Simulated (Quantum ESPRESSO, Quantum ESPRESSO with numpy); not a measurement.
# SrO: gap against imposed strain, fitted and tested on a withheld row

The database entry behind the starting cell differs from later determinations by our own check (about 0.5 % short), so it need not match the best structure at ambient conditions.

System: SrO, 1 Sr and 1 O in the cell. From the study “SrO under biaxial strain, [001] free”.

Method: DFT PBE, scalar-relativistic, plane waves, PseudoDojo norm-conserving pseudopotentials, table sr-pbe-0.4.1-standard (Quantum ESPRESSO 7.5). Settings shared by all rows: cutoff 84 Ry, 6×6×6 k-mesh. Under compression the gap changes by -40 meV for each per cent of compression (line through 5 points, worst residual 0 meV). Under tension the gap changes by -63 meV for each per cent of tension (line through 5 points, worst residual 0 meV). The strain splits the valence top: the next level lies 52 meV below it at -1 % and 48 meV below it at +1 %. Without spin–orbit coupling, spacings that are not well above its splitting, and the hole masses, are not those of the real crystal. Semilocal functionals usually give gaps that are too small, and light masses that are too light along with them. Spin–orbit coupling is left out, which can shift and split bands of the heavier elements.

In-plane strain imposed, axis [001] free.

The table, with one value held back:

```
imposed strain  gap (eV)
         -0.02    3.2523
        -0.015    3.2725
         -0.01         ?
        -0.005    3.3126
             0    3.3325
         0.005    3.3007
          0.01    3.2687
         0.015    3.2368
          0.02    3.2060
```

**Question.** What gap should the row at imposed strain = -0.01 hold? Fit a suitable law to the other rows.

**Law.** Strain of this kind splits degenerate edges, and another branch bounds the gap on each side of zero, so two straight lines meet in a kink at x = 0, where x is the imposed strain. In symbols, E_g = c0 + c1 min(x, 0) + c2 max(x, 0), with gap in eV.

**Fit.** Least squares on 8 rows gives c0 = 3.33242, c1 = 4.00023 and c2 = -6.34442.

```
imposed strain  computed      fit  computed − fit
         -0.02    3.2523  3.25242        -0.00012
        -0.015    3.2725  3.27242         0.00008
        -0.005    3.3126  3.31242         0.00018
             0    3.3325  3.33242         0.00008
         0.005    3.3007  3.30070         0.00000
          0.01    3.2687  3.26898        -0.00028
         0.015    3.2368  3.23725        -0.00045
          0.02    3.2060  3.20553         0.00047
```

The gap moves by -40 meV for each per cent of compression and by -63.4 meV for each per cent of tension.

**Prediction.** At imposed strain = -0.01 the law predicts 3.29242 eV. The computed value is 3.2924 eV, within one unit of its last digit of the prediction. The row lies between fitted rows, so this is an interpolation. The miss is of the size of the rounding of the printed values.

Wall times in the study that this comes from, which may hold more runs than are used here (Quantum ESPRESSO's pw.x, PBE, SrO, 2 atoms, cutoff 84 Ry), all on 4 MPI ranks of Arm Neoverse V1, shared host:

| run | k-mesh | dense mesh | runs | wall time |
| --- | --- | --- | --- | --- |
| SCF | 6×6×6 | – | 22 | 4.1 to 8.8 s each |
| cell relaxation | 6×6×6 | – | 1 | 21 s |
| states at fixed density | 12×12×12 | 12×12×12 | 9 | 23 to 27 s each |
| bands at fixed density | – | – | 18 | 9.5 to 52 s each |

Each time is that of one step. Some steps read the files of earlier runs, which need not all be listed here.

[Launcher and loader lines and one remark on files are left out of these logs.]

[Logs are printed without paths, hosts, clocks, repeated set-up lines and the standing remarks that a program may print on its own settings, such as how far it seeks lower states.]

[Hosts, paths, dates, database ids (printed as entryN), source tags and the programs' standing remarks are cut or masked in the printed files.]
